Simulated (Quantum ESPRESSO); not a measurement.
# CaSe: electronic free energy of the static lattice less the lowest against volume, fitted and tested on a withheld row

The database entry behind the starting cell differs from later determinations by our own check (0.1 to 0.3 % short, probably kX units), so it need not match the best structure at ambient conditions.

System: CaSe, 1 Ca and 1 Se in the cell, space group Fm-3m. From the study “CaSe (Fm-3m): a volume series of phonon spectra”.

Method: DFT LDA, scalar-relativistic, plane waves, GBRV ultrasoft pseudopotentials (Quantum ESPRESSO 7.5). Settings shared by all rows: cutoff 40 Ry, 8×8×8 k-mesh, fixed occupations, SCF threshold 1.00e-12 Ry. The q-mesh is coarse, and the expansion can converge slowly with it.

Each row is one run; the cell is scaled evenly and the fractional positions agree within 0.0002.

The table, with one value held back (times on 8 MPI ranks of Arm Neoverse V1, shared host):

```csv
volume (Å³/atom),electronic free energy of the static lattice less the lowest (meV/atom),time
23.551,4.277,2.8 s
23.915,1.088,2.9 s
24.279,0.000,3 s
24.644,0.834,2.9 s
25.008,?,2.7 s
25.493,9.728,2.9 s
```

**Question.** What electronic free energy of the static lattice less the lowest should the row at volume = 25.008 Å³/atom hold? Fit a suitable law to the other rows.

**Law.** Energy against volume follows the Birch–Murnaghan form, which is a polynomial in the Eulerian strain: second order (which fixes B′ at 4), a parabola in t = (V/24.644)^(−2/3) − 1. In symbols, E = c0 + c1 t + c2 t², with electronic free energy of the static lattice less the lowest in meV/atom.

**Fit.** Least squares on 5 rows gives c0 = 0.85476, c1 = -182.959 and c2 = 9596.61.

```csv
volume (Å³/atom),t,computed,fit,computed − fit
23.551,0.030705,4.277,4.2848,-0.0078
23.915,0.02022,1.088,1.0789,0.0091
24.279,0.0099974,0.000,-0.0152,0.0152
24.644,0,0.834,0.8548,-0.0208
25.493,-0.022327,9.728,9.7237,0.0043
```

The slope vanishes at t = 0.009532, so the minimum lies at V = 24.644 × (1 + t)^(−3/2) = 24.3 Å³/atom. There B = V d²E/dV² = (4/9)(1 + t)² (d²E/dt²) / V = 57.3 GPa.

**Prediction.** At volume = 25.008 Å³/atom, t = -0.0097273, so the law predicts 3.5425 meV/atom. The computed value is 3.545 meV/atom, 0.0025 above the prediction. The row lies between fitted rows, so this is an interpolation. The miss is smaller than the rms residual of the fit, 0.0128.

[Logs are printed without paths, hosts, clocks, repeated set-up lines and the standing remarks that a program may print on its own settings, such as how far it seeks lower states.]

[Hosts, paths, dates, database ids (printed as entryN), source tags and the programs' standing remarks are cut or masked in the printed files.]

[A step with changed settings may run another functional than the one named; its input shows which.]
